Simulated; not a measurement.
# Fe_Al (0) in a 54-atom cell of AlN (F-43m)

One charge state (0) of a substitutional impurity in AlN (F-43m), run in a cell of 54 host atoms with 1 Al taken out and 1 Fe put in.

Main program and level: unnamed code; plane-wave PAW DFT, r2SCAN; relaxation and single points of a defect supercell.

## (1) Set-up

The cell holds 54 atoms: 26 Al, 27 N and 1 Fe. Its edges and angles: a = 9.269 Å, b = 9.269 Å, c = 9.269 Å, α = 60.0°, β = 60.0°, γ = 60.0°. It derives from AlN (space group F-43m). Nearest the centre at fractional (0.333, 0.667, 0.667): Fe35 at 0.00 Å, N34 at 1.89 Å, N30 at 1.89 Å, N18 at 1.89 Å, N36 at 1.89 Å, Al23 at 3.09 Å, Al31 at 3.09 Å, Al5 at 3.09 Å.

Structure file:

```xyz
54
Lattice="0.0000 6.5542 6.5542 6.5542 0.0000 6.5542 6.5542 6.5542 0.0000" Properties=species:S:1:pos:R:3 pbc="T T T"
Al    0.0000    0.0000    0.0000
N     1.0924    1.0924    1.0924
Al    2.1847    2.1847    0.0000
N     3.2771    3.2771    1.0924
Al    4.3695    4.3695    0.0000
N     5.4618    5.4618    1.0924
Al    2.1847    0.0000    2.1847
N     3.2771    1.0924    3.2771
Al    4.3695    2.1847    2.1847
N     5.4618    3.2771    3.2771
Al    6.5542    4.3695    2.1847
N     7.6466    5.4618    3.2771
Al    4.3695    0.0000    4.3695
N     5.4618    1.0924    5.4618
Al    6.5542    2.1847    4.3695
N     7.6466    3.2771    5.4618
Al    8.7389    4.3695    4.3695
N     9.8313    5.4618    5.4618
Al    0.0000    2.1847    2.1847
N     1.0924    3.2771    3.2771
Al    2.1847    4.3695    2.1847
N     3.2771    5.4618    3.2771
Al    4.3695    6.5542    2.1847
N     5.4618    7.6466    3.2771
Al    2.1847    2.1847    4.3695
N     3.2771    3.2771    5.4618
Al    4.3695    4.3695    4.3695
N     5.4618    5.4618    5.4618
Al    6.5542    6.5542    4.3695
N     7.6466    7.6466    5.4618
Al    4.3695    2.1847    6.5542
N     5.4618    3.2771    7.6466
Al    6.5542    4.3695    6.5542
N     7.6466    5.4618    7.6466
Fe    8.7389    6.5542    6.5542
N     9.8313    7.6466    7.6466
Al    0.0000    4.3695    4.3695
N     1.0924    5.4618    5.4618
Al    2.1847    6.5542    4.3695
N     3.2771    7.6466    5.4618
Al    4.3695    8.7389    4.3695
N     5.4618    9.8313    5.4618
Al    2.1847    4.3695    6.5542
N     3.2771    5.4618    7.6466
Al    4.3695    6.5542    6.5542
N     5.4618    7.6466    7.6466
Al    6.5542    8.7389    6.5542
N     7.6466    9.8313    7.6466
Al    4.3695    4.3695    8.7389
N     5.4618    5.4618    9.8313
Al    6.5542    6.5542    8.7389
N     7.6466    7.6466    9.8313
Al    8.7389    8.7389    8.7389
N     9.8313    9.8313    9.8313
```

Screening for the image-charge correction: ε∞ = 4.64, ε0 = 8.51, computed on the host (DFPT, PBEsol, on the r2SCAN cell), and a cell off the functional's own equilibrium shifts the ionic part.

The cell's shortest repeat is 9.3 Å.

Spin is on, and the cell's moment is fixed at 1 μB.

## (2) Relaxing the atoms, r2SCAN

Each atom starts 0.05 Å or so off its site in a random direction: a symmetric start keeps its symmetry, and would miss off-centre moves and Jahn–Teller distortions. Forces are taken at one point at (¼, ¼, ¼). The electron count is odd, so at least one spin is unpaired; this run locks the moment at 1 μB.

Input file q0_M1.relax/input.yaml:

```yaml
crystal:
  lattice:
    - [0.0, 6.55418986, 6.55418986]
    - [6.55418986, 0.0, 6.55418986]
    - [6.55418986, 6.55418986, 0.0]
  atoms:
    - { symbol: Al, position: [0.0, 0.0, 0.0] }
    - { symbol: "N", position: [0.08333333, 0.08333333, 0.08333333] }
    - { symbol: Al, position: [0.0, 0.0, 0.33333333] }
    - { symbol: "N", position: [0.08333333, 0.08333333, 0.41666667] }
    - { symbol: Al, position: [0.0, 0.0, 0.66666667] }
    - { symbol: "N", position: [0.08333333, 0.08333333, 0.75] }
    - { symbol: Al, position: [0.0, 0.33333333, 0.0] }
    - { symbol: "N", position: [0.08333333, 0.41666667, 0.08333333] }
    - { symbol: Al, position: [0.0, 0.33333333, 0.33333333] }
    - { symbol: "N", position: [0.08333333, 0.41666667, 0.41666667] }
    - { symbol: Al, position: [0.0, 0.33333333, 0.66666667] }
    - { symbol: "N", position: [0.08333333, 0.41666667, 0.75] }
    - { symbol: Al, position: [0.0, 0.66666667, 0.0] }
    - { symbol: "N", position: [0.08333333, 0.75, 0.08333333] }
    - { symbol: Al, position: [0.0, 0.66666667, 0.33333333] }
    - { symbol: "N", position: [0.08333333, 0.75, 0.41666667] }
    - { symbol: Al, position: [0.0, 0.66666667, 0.66666667] }
    - { symbol: "N", position: [0.08333333, 0.75, 0.75] }
    - { symbol: Al, position: [0.33333333, 0.0, 0.0] }
    - { symbol: "N", position: [0.41666667, 0.08333333, 0.08333333] }
    - { symbol: Al, position: [0.33333333, 0.0, 0.33333333] }
    - { symbol: "N", position: [0.41666667, 0.08333333, 0.41666667] }
    - { symbol: Al, position: [0.33333333, 0.0, 0.66666667] }
    - { symbol: "N", position: [0.41666667, 0.08333333, 0.75] }
    - { symbol: Al, position: [0.33333333, 0.33333333, 0.0] }
    - { symbol: "N", position: [0.41666667, 0.41666667, 0.08333333] }
    - { symbol: Al, position: [0.33333333, 0.33333333, 0.33333333] }
    - { symbol: "N", position: [0.41666667, 0.41666667, 0.41666667] }
    - { symbol: Al, position: [0.33333333, 0.33333333, 0.66666667] }
    - { symbol: "N", position: [0.41666667, 0.41666667, 0.75] }
    - { symbol: Al, position: [0.33333333, 0.66666667, 0.0] }
    - { symbol: "N", position: [0.41666667, 0.75, 0.08333333] }
    - { symbol: Al, position: [0.33333333, 0.66666667, 0.33333333] }
    - { symbol: "N", position: [0.41666667, 0.75, 0.41666667] }
    - { symbol: Fe, position: [0.33333333, 0.66666667, 0.66666667], spin: 1.0 }
    - { symbol: "N", position: [0.41666667, 0.75, 0.75] }
    - { symbol: Al, position: [0.66666667, 0.0, 0.0] }
    - { symbol: "N", position: [0.75, 0.08333333, 0.08333333] }
    - { symbol: Al, position: [0.66666667, 0.0, 0.33333333] }
    - { symbol: "N", position: [0.75, 0.08333333, 0.41666667] }
    - { symbol: Al, position: [0.66666667, 0.0, 0.66666667] }
    - { symbol: "N", position: [0.75, 0.08333333, 0.75] }
    - { symbol: Al, position: [0.66666667, 0.33333333, 0.0] }
    - { symbol: "N", position: [0.75, 0.41666667, 0.08333333] }
    - { symbol: Al, position: [0.66666667, 0.33333333, 0.33333333] }
    - { symbol: "N", position: [0.75, 0.41666667, 0.41666667] }
    - { symbol: Al, position: [0.66666667, 0.33333333, 0.66666667] }
    - { symbol: "N", position: [0.75, 0.41666667, 0.75] }
    - { symbol: Al, position: [0.66666667, 0.66666667, 0.0] }
    - { symbol: "N", position: [0.75, 0.75, 0.08333333] }
    - { symbol: Al, position: [0.66666667, 0.66666667, 0.33333333] }
    - { symbol: "N", position: [0.75, 0.75, 0.41666667] }
    - { symbol: Al, position: [0.66666667, 0.66666667, 0.66666667] }
    - { symbol: "N", position: [0.75, 0.75, 0.75] }
  host:
    repeats: [3, 3, 3]
    atoms:
      - { symbol: Al, position: [0.0, 0.0, 0.0] }
      - { symbol: "N", position: [0.25, 0.25, 0.25] }
basis:
  ecutwfc: 500
  xc_grid: 2
hamiltonian:
  xc: r2scan
  pseudopotentials: { kind: paw, paw: { folder: soft_1 } }
kpoints:
  mp_grid: { grid: [1, 1, 1], shift: [0.25, 0.25, 0.25] }
magnetization:
  spin_polarized: true
  initial_magnetization: 1
  spin_locking: { lock_magnetization: hard }
scf:
  occupations: { method: fixed }
  max_iter: 100
output:
  forces: true
  charged_corrections:
    epsilon: 4.64
    static_epsilon: 8.51
    defect_position: [0.333333, 0.666667, 0.666667]
relax:
  f_tol: 0.02
  max_steps: 80
  random_displacement: { amplitude: 0.05, seed: 7958 }
checkpoint:
  write: "../q0_M1.relax.run"
  compress: false
  write_wavefunctions: true
  write_every: 100000
```

On the command line:

```sh
dft run input.yaml --threads 4 --pin off --max-ram 7536MiB --backend cpu --events-out ev --progress --plain --runs-dir out
```

Numbers of over 12 decimals in the logs are rounded to 6 here.

The log of the run:

```text
[... repeated set-up lines and file paths are left out, and long positions are rounded to six places ...]
Warning: This run holds its total moment fixed (magnetization.spin_locking.lock_magnetization: hard) and mixes its density by anderson or broyden (scf.mixing.algorithm, typed or taken by auto). [...]
Engine: dft, aarch64-unknown-linux-gnu
Pseudopotentials: kind: paw
Pseudopotential: Al, paw, valence charge 3, recommended cutoff 500 eV (meta_gga), soft_1/Al.paw
Pseudopotential: N, paw, valence charge 5, recommended cutoff 500 eV (meta_gga), soft_1/N.paw
Pseudopotential: Fe, paw, valence charge 16, recommended cutoff 500 eV (meta_gga), soft_1/Fe.paw
Functional definition: r2SCAN
  parameter k0 = 0.174
  parameter k1 = 0.065
  parameter a1 = 4.9479
  exchange = r2scan_x(k0 = k0, k1 = k1, a1 = a1)
  correlation = r2scan_c
Crystal: 54 atoms, lattice volume = 563.102 Å³
Basis set: ecut = 500 eV, 14331 PW (Γ), exchange–correlation on 144×144×144 points (8 copies of the dense FFT grid, shifted against one another)
Bands: 169, of which v1, the nominal top of the filled ones, is band 115 counted from 1 (114 counted from 0)
Symmetry: 1 space group operations
k-points: 1
Non-local potential: Al, projectors of the file, l = 0: 2, l = 1: 2, l = 2: 1
Non-local potential: N, projectors of the file, l = 0: 2, l = 1: 2, l = 2: 1
Non-local potential: Fe, projectors of the file, l = 0: 3, l = 1: 2, l = 2: 3, l = 3: 1
PAW form: soft (Blöchl's): semilocal exchange-correlation on the pseudo side does not see the compensation charge
PAW frozen core: Al, regenerated for the run's functional (the file was generated under x = pbe(κ = 0.804, μ = 0.219515), c = pbe(β = 0.066725))
PAW frozen core: N, regenerated for the run's functional (the file was generated under x = pbe(κ = 0.804, μ = 0.219515), c = pbe(β = 0.066725))
PAW frozen core: Fe, regenerated for the run's functional (the file was generated under x = pbe(κ = 0.804, μ = 0.219515), c = pbe(β = 0.066725))
PAW one-centre angular grid: Al, 302 points (default); XC on 160 Gauss nodes
PAW one-centre angular grid: N, 302 points (default); XC on 160 Gauss nodes
PAW one-centre angular grid: Fe, 590 points (default); XC on 160 Gauss nodes
Initial density: superposition of atomic densities (chi_scale 0.1, normalization cell, long waves kept (reshape's long-wave potential 0.25 eV rms))
Starting moments: Σ|m| = 1 μB on 1 of 54 sites
Initial wavefunctions: pseudopotential atomic-orbital guess
Functional: x = r2scan, c = r2scan; τ floored in thin density (d = 2e-4 eV/Å³)
SCF iter   1: F=—  HF=-29036.429127 eV  |F-HF|=—  |Δ(HF+E_count)|=         —  Δρ=8.38e-2 (↑7.89e-2 ↓8.38e-2)  dr2=1.83e2  dr2_τ=3.42e0  dr2_m=2.36e-1  M=1.000 μB ∫|m|=1.287 μB  β_m=1.20  ethr=3.10e-3  ⟨swp⟩=4.0  Hψ=1063  notcnv=0  defer=104
preconditioner: auto → Resta (q_TF=auto, 2.348 Å⁻¹)  ε∞=3.4  [insulator: Δε(μ)=0.124 eV  Ē_g=14.898 eV  n_scr=136 (ndim 8)  ℏωp=23.3 eV  f_vac=0.000  ε∞_Penn≈3.4]
spin=Collinear: Resta preconditioning applied to the charge; magnetization (m = ρ↑ − ρ↓) channel mixes plain (no charge-response kernel on spin).
SCF iter   2: F=—  HF=-29011.405831 eV  |F-HF|=—  |Δ(HF+E_count)|=    2.50e1  Δρ=5.49e-2 (↑5.30e-2 ↓5.49e-2)  dr2=6.84e1  dr2_τ=4.95e-1  dr2_m=1.23e-1  M=1.000 μB ∫|m|=1.253 μB  β_m=1.20  ethr=3.10e-3  ⟨swp⟩=4.0  Hψ=615  notcnv=0  defer=103  κ⁻¹=1.0e0(r=1)
SCF iter   3: F=—  HF=-29004.702906 eV  |F-HF|=—  |Δ(HF+E_count)|=    6.70e0  Δρ=2.84e-2 (↑2.84e-2 ↓2.72e-2)  dr2=1.96e1  dr2_τ=1.49e-1  dr2_m=3.82e-2  M=1.000 μB ∫|m|=1.320 μB  β_m=1.20  ethr=3.10e-3  ⟨swp⟩=3.0  Hψ=597  notcnv=0  defer=105  κ⁻¹=7.1e-2(r=2)
SCF iter   4: F=—  HF=-29003.706517 eV  |F-HF|=—  |Δ(HF+E_count)|=   9.96e-1  Δρ=1.59e-2 (↑1.53e-2 ↓1.59e-2)  dr2=3.06e0  dr2_τ=4.34e-2  dr2_m=2.71e-2  M=1.000 μB ∫|m|=1.390 μB  β_m=1.20  ethr=3.10e-3  ⟨swp⟩=2.0  Hψ=555  notcnv=0  defer=104  κ⁻¹=5.4e-3(r=3)
SCF iter   5: F=—  HF=-29004.210933 eV  |F-HF|=—  |Δ(HF+E_count)|=   5.04e-1  Δρ=9.65e-3 (↑9.44e-3 ↓9.65e-3)  dr2=1.07e0  dr2_τ=1.45e-2  dr2_m=6.61e-3  M=1.000 μB ∫|m|=1.398 μB  β_m=1.20  ethr=1.34e-3  ⟨swp⟩=2.0  Hψ=361  notcnv=0  defer=105  κ⁻¹=1.3e-3(r=4)
SCF iter   6: F=—  HF=-29004.385895 eV  |F-HF|=—  |Δ(HF+E_count)|=   1.75e-1  Δρ=2.35e-3 (↑2.35e-3 ↓2.25e-3)  dr2=9.89e-2  dr2_τ=9.35e-4  dr2_m=1.76e-3  M=1.000 μB ∫|m|=1.501 μB  β_m=1.20  ethr=4.66e-4  ⟨swp⟩=2.0  Hψ=406  notcnv=0  defer=105  κ⁻¹=2.1e-4(r=5)
SCF iter   7: F=—  HF=-29004.427457 eV  |F-HF|=—  |Δ(HF+E_count)|=   4.16e-2  Δρ=1.61e-3 (↑1.51e-3 ↓1.61e-3)  dr2=2.89e-2  dr2_τ=3.98e-4  dr2_m=1.14e-3  M=1.000 μB ∫|m|=1.542 μB  β_m=1.20  ethr=4.32e-5  ⟨swp⟩=2.0  Hψ=363  notcnv=0  defer=105  κ⁻¹=1.5e-5(r=6)
SCF iter   8: F=—  HF=-29004.482520 eV  |F-HF|=—  |Δ(HF+E_count)|=   5.51e-2  Δρ=1.27e-3 (↑1.01e-3 ↓1.27e-3)  dr2=6.67e-3  dr2_τ=1.62e-4  dr2_m=1.59e-3  M=1.000 μB ∫|m|=1.620 μB  β_m=1.20  ethr=1.26e-5  ⟨swp⟩=3.0  Hψ=479  notcnv=0  defer=105  κ⁻¹=2.6e-6(r=7)
SCF iter   9: F=—  HF=-29004.506952 eV  |F-HF|=—  |Δ(HF+E_count)|=   2.44e-2  Δρ=1.05e-3 (↑7.84e-4 ↓1.05e-3)  dr2=3.78e-3  dr2_τ=7.79e-5  dr2_m=4.70e-4  M=1.000 μB ∫|m|=1.678 μB  β_m=1.20  ethr=2.91e-6  ⟨swp⟩=2.5  Hψ=479  notcnv=0  defer=105  κ⁻¹=2.2e-6(r=8)
[...]
relax step   3: F+E_penalty+E_count = -29006.11929594 eV  Δ(F+E_penalty+E_count) = -4.171e-1 eV  max|allowed force component| = 1.717e-1 eV/Å  Δτ_max = 0.0510 Å  (8 SCF iters, dr2 threshold 5.61e-5 eV, accepted)
relax step   4: F+E_penalty+E_count = -29006.11683696 eV  Δ(F+E_penalty+E_count) = +2.459e-3 eV  max|allowed force component| = 2.992e-1 eV/Å  Δτ_max = 0.0487 Å  (12 SCF iters, dr2 threshold 1.84e-6 eV, rejected (line search))
relax step   5: F+E_penalty+E_count = -29006.12829575 eV  Δ(F+E_penalty+E_count) = -9.000e-3 eV  max|allowed force component| = 3.724e-2 eV/Å  Δτ_max = 0.0206 Å  (15 SCF iters, accepted)
relax step   6: F+E_penalty+E_count = -29006.12853884 eV  Δ(F+E_penalty+E_count) = -2.431e-4 eV  max|allowed force component| = 2.048e-2 eV/Å  Δτ_max = 0.0024 Å  (13 SCF iters, accepted)
[...]
relax step   7: F+E_penalty+E_count = -29006.12860343 eV  Δ(F+E_penalty+E_count) = -6.459e-5 eV  max|allowed force component| = 2.521e-3 eV/Å  Δτ_max = 0.0026 Å  (13 SCF iters, accepted)
NSCF: frozen V_eff on 1 k-points
the band table was solved once a step of the walk had ended and its energy, with any forces and stress, was formed, with the checks that follow a solve (1942 applications of the Hamiltonian). They found nothing against the state; [...]
iter 1 solved again at ethr=1.51e-12 eV; its pass at ethr=3.10e-3 eV (dr2=3.46e-9 eV) is discarded
SCF iter   1: F=—  HF=-29006.128603 eV  |F-HF|=—  |Δ(HF+E_count)|=         —  Δρ=1.36e-6 (↑6.95e-7 ↓1.36e-6)  dr2=3.49e-9  dr2_τ=1.34e-10  dr2_m=2.39e-9  M=1.000 μB ∫|m|=1.866 μB  β_m=1.20  ethr=1.51e-12  ⟨swp⟩=3.0  Hψ=1169  notcnv=0
SCF iter   2: F=-29006.128603 eV  HF=-29006.128603 eV  |F-HF|=7.75e-8  |Δ(HF+E_count)|=   3.52e-8  Δρ=1.24e-6 (↑6.49e-7 ↓1.24e-6)  dr2=2.53e-9  dr2_τ=1.06e-10  dr2_m=2.22e-9  M=1.000 μB ∫|m|=1.866 μB  ethr=1.51e-12  ⟨swp⟩=3.0  Hψ=803  notcnv=0
SCF 8 converged in 2 iterations: F = -29006.128603 eV  dr2 = 2.53e-9
NSCF: frozen V_eff on 1 k-points
the band table was solved once a step of the walk had ended and its energy, with any forces and stress, was formed, with the checks that follow a solve (1324 applications of the Hamiltonian). They found nothing against the state; [...]
SCF converged after 2 iterations
Stability not checked: this state was not tested for a lower state beside it, because the mixer in use, unlike msr1, does not test its closes by its own steps (another_mixer; see scf.mixing.algorithm and scf.lower_state_search)
Magnetization: 1.0000 μB (115.0000 up, 114.0000 down)
Absolute magnetization: 2.2319 μB (∫|ρ↑−ρ↓|, with the PAW one-centre terms)
Spin contamination: 1.1263 ħ² per cell (⟨S²⟩ above its minimum at these occupations)
Per-site moments (μB) at R_I (Å): [(-4.598604999517981e-6, 0.779867), (5.214161004886624e-7, 0.779659), (5.6809579401046073e-5, 0.779499), [... 51 left out ...]
Free energy (F): -29006.128603 eV
Harris-Foulkes:  -29006.128603 eV  (|F-HF|=7.75e-8)
Internal energy: -29006.128603 eV  (E = F + TS)
E sigma→0 (E₀):  -29006.128603 eV
Fermi energy:    8.410154 (↑ 8.410154, ↓ 8.125969) eV
--- Per-component energies (eV) ---
  E_band       = -56.888090
  E_kinetic    = 4564.443577
  E_local      = -9795.589599  (includes V_loc(G=0)·N_el)
  E_nonlocal   = 1461.079946
  E_hartree    = 3920.407938
  E_xc         = -2666.547641
  E_vxc        = -3301.722286  (∫ρ·V_xc dr)
  E_paw        = -17252.785821  (= ΣΔE_a)
  E_vpaw       = -1004.938194  (= ΣTr[D̂ρ^β])
  E_aug_tail   = -0.001311  (compensation charges beyond the density's cutoff)
  E_vtau       = 179.024613  (kinetic-family band-sum trace: ∫τ·v_τ [+ j·A + Jᵃ·Aᵃ] dr)
  E_ewald      = -9234.485158
  E_core_change = -2.650534  (= ΣΔE_core)
  E_smearing   = -0.000000  (= −TS)
  E_closure    = 0.000000  (closes the sum)
  Σ components = -29006.128603   (vs F -29006.128603, Δ=0.00e0)
--- Forces (eV/Å), atoms counted from 1 ---
  atom   1  Al    -0.00119061    -0.00036175    -0.00088504
  atom   2  N     -0.00062532     0.00042990    -0.00010759
  [... 2 atoms left out ...]
  atom   5  Al     0.00138625     0.00141956     0.00039148
  [... 7 atoms left out ...]
  atom  13  Al     0.00142751     0.00024308     0.00107063
  [... 4 atoms left out ...]
  atom  18  N      0.00133156     0.00128376    -0.00041698
  [... 4 atoms left out ...]
  atom  23  Al    -0.00097400     0.00030347    -0.00084379
  [... 6 atoms left out ...]
  atom  30  N      0.00273343     0.00069855     0.00187629
  atom  31  Al    -0.00077162    -0.00101848    -0.00061302
  [... 2 atoms left out ...]
  atom  34  N     -0.00148417    -0.00112040     0.00120381
  atom  35  Fe    -0.00110643    -0.00008456    -0.00139630
  atom  36  N      0.00068617    -0.00026075    -0.00065806
  [... 16 atoms left out ...]
  atom  53  Al     0.00018717    -0.00170000    -0.00088205
  [... 1 atom left out ...]
  max |Σ_I F_I| component: 1.13e-2 eV/Å
--- Band table (eV) ---
  k-point 0 ↑: bands = ["-82.1489", "-47.1227", "-47.1225", "-46.5431", [... 161 left out ...] "18.0448", "18.0896", "18.0899", "18.4093"]
  k-point 0 ↓: bands = ["-81.0204", "-45.8748", "-45.8747", "-45.7183", [... 161 left out ...] "18.0876", "18.0896", "18.0897", "18.4448"]
--- Relaxed structure (7 steps of the walk, 6 accepted, 0 SCFs on fresh bases) ---
  F+E_penalty+E_count = -29006.12860343 eV   max|allowed force component| = 2.521e-3 eV/Å
  atoms:
    - { symbol: Al, position: [-3.0740226300058086e-5, -0.000865, 0.000763] }
    - { symbol: N, position: [0.083383, 0.082755, 0.084376] }
    [... 2 atoms left out ...]
    - { symbol: Al, position: [0.000277, 0.000267, 0.666801] }
    [... 7 atoms left out ...]
    - { symbol: Al, position: [0.000274, 0.665169, 0.001909] }
    [... 4 atoms left out ...]
    - { symbol: N, position: [0.079155, 0.749969, 0.751566] }
    [... 4 atoms left out ...]
    - { symbol: Al, position: [0.333501, -0.000610, 0.667853] }
    [... 6 atoms left out ...]
    - { symbol: N, position: [0.417239, 0.411820, 0.751610] }
    - { symbol: Al, position: [0.333507, 0.666199, 0.001054] }
    [... 2 atoms left out ...]
    - { symbol: N, position: [0.417256, 0.749937, 0.413526] }
    - { symbol: Fe, position: [0.332680, 0.665364, 0.667036] }
    - { symbol: N, position: [0.419690, 0.752363, 0.754027] }
    [... 16 atoms left out ...]
    - { symbol: Al, position: [0.666712, 0.666203, 0.667849] }
    [... 1 atom left out ...]
```

Elapsed: 4.4 min, on 4 threads of Arm Neoverse V2, shared host; peak memory 1.9 GiB.

Relaxation path:

```
step  energy less that of the first step (eV)  largest force component (eV/Å)
   1                                   0.0000                          1.9125
   2                                  -1.1197                          0.9472
   3                                  -1.5368                          0.1717
   4                                  -1.5343                          0.2992
   5                                  -1.5458                          0.0372
   6                                  -1.5460                          0.0205
   7                                  -1.5461                          0.0025
```

Relaxation step 4 was tried and not accepted.

The atoms that moved most (Å, from the sites as typed, ahead of the random displacement, the mean shift of all atoms taken out):

```
atom      dx      dy      dz  length
 N36   0.040   0.041   0.040   0.070
 N30  -0.023   0.009  -0.023   0.033
 N18   0.009  -0.023  -0.022   0.033
 N34  -0.022  -0.022   0.009   0.033
Al29  -0.007  -0.013  -0.007   0.017
Al17  -0.013  -0.007  -0.007   0.017
Al33  -0.007  -0.007  -0.013   0.017
Fe35  -0.008  -0.007  -0.008   0.013
```

The largest force component ends at 0.0025 eV/Å, within the tolerance of 0.02 eV/Å. The energy fell by 1.55 eV, counted from the randomly displaced start.

Neighbours of Fe35 at the end:

```
atom  distance (Å)
 N34         1.919
 N18         1.919
 N30         1.919
 N36         1.975
Al17         3.089
Al33         3.089
Al29         3.089
Al25         3.093
Al13         3.093
Al47         3.093
Al51         3.093
 Al5         3.093
Al21         3.093
Al23         3.104
Al31         3.104
Al53         3.104
```

[end of part 1 of 2]

[Logs are printed without paths, hosts, clocks, repeated set-up lines and the standing remarks that a program may print on its own settings, such as how far it seeks lower states.]

[Hosts, paths, dates, database ids (printed as entryN), source tags and the programs' standing remarks are cut or masked in the printed files.]

[A defect's name tells the site on which it was built; relaxed atoms can leave that site.]

[For some hosts the program warned that the k-mesh of the response run may be too coarse for force constants and the static dielectric constant; such warnings are not shown here.]
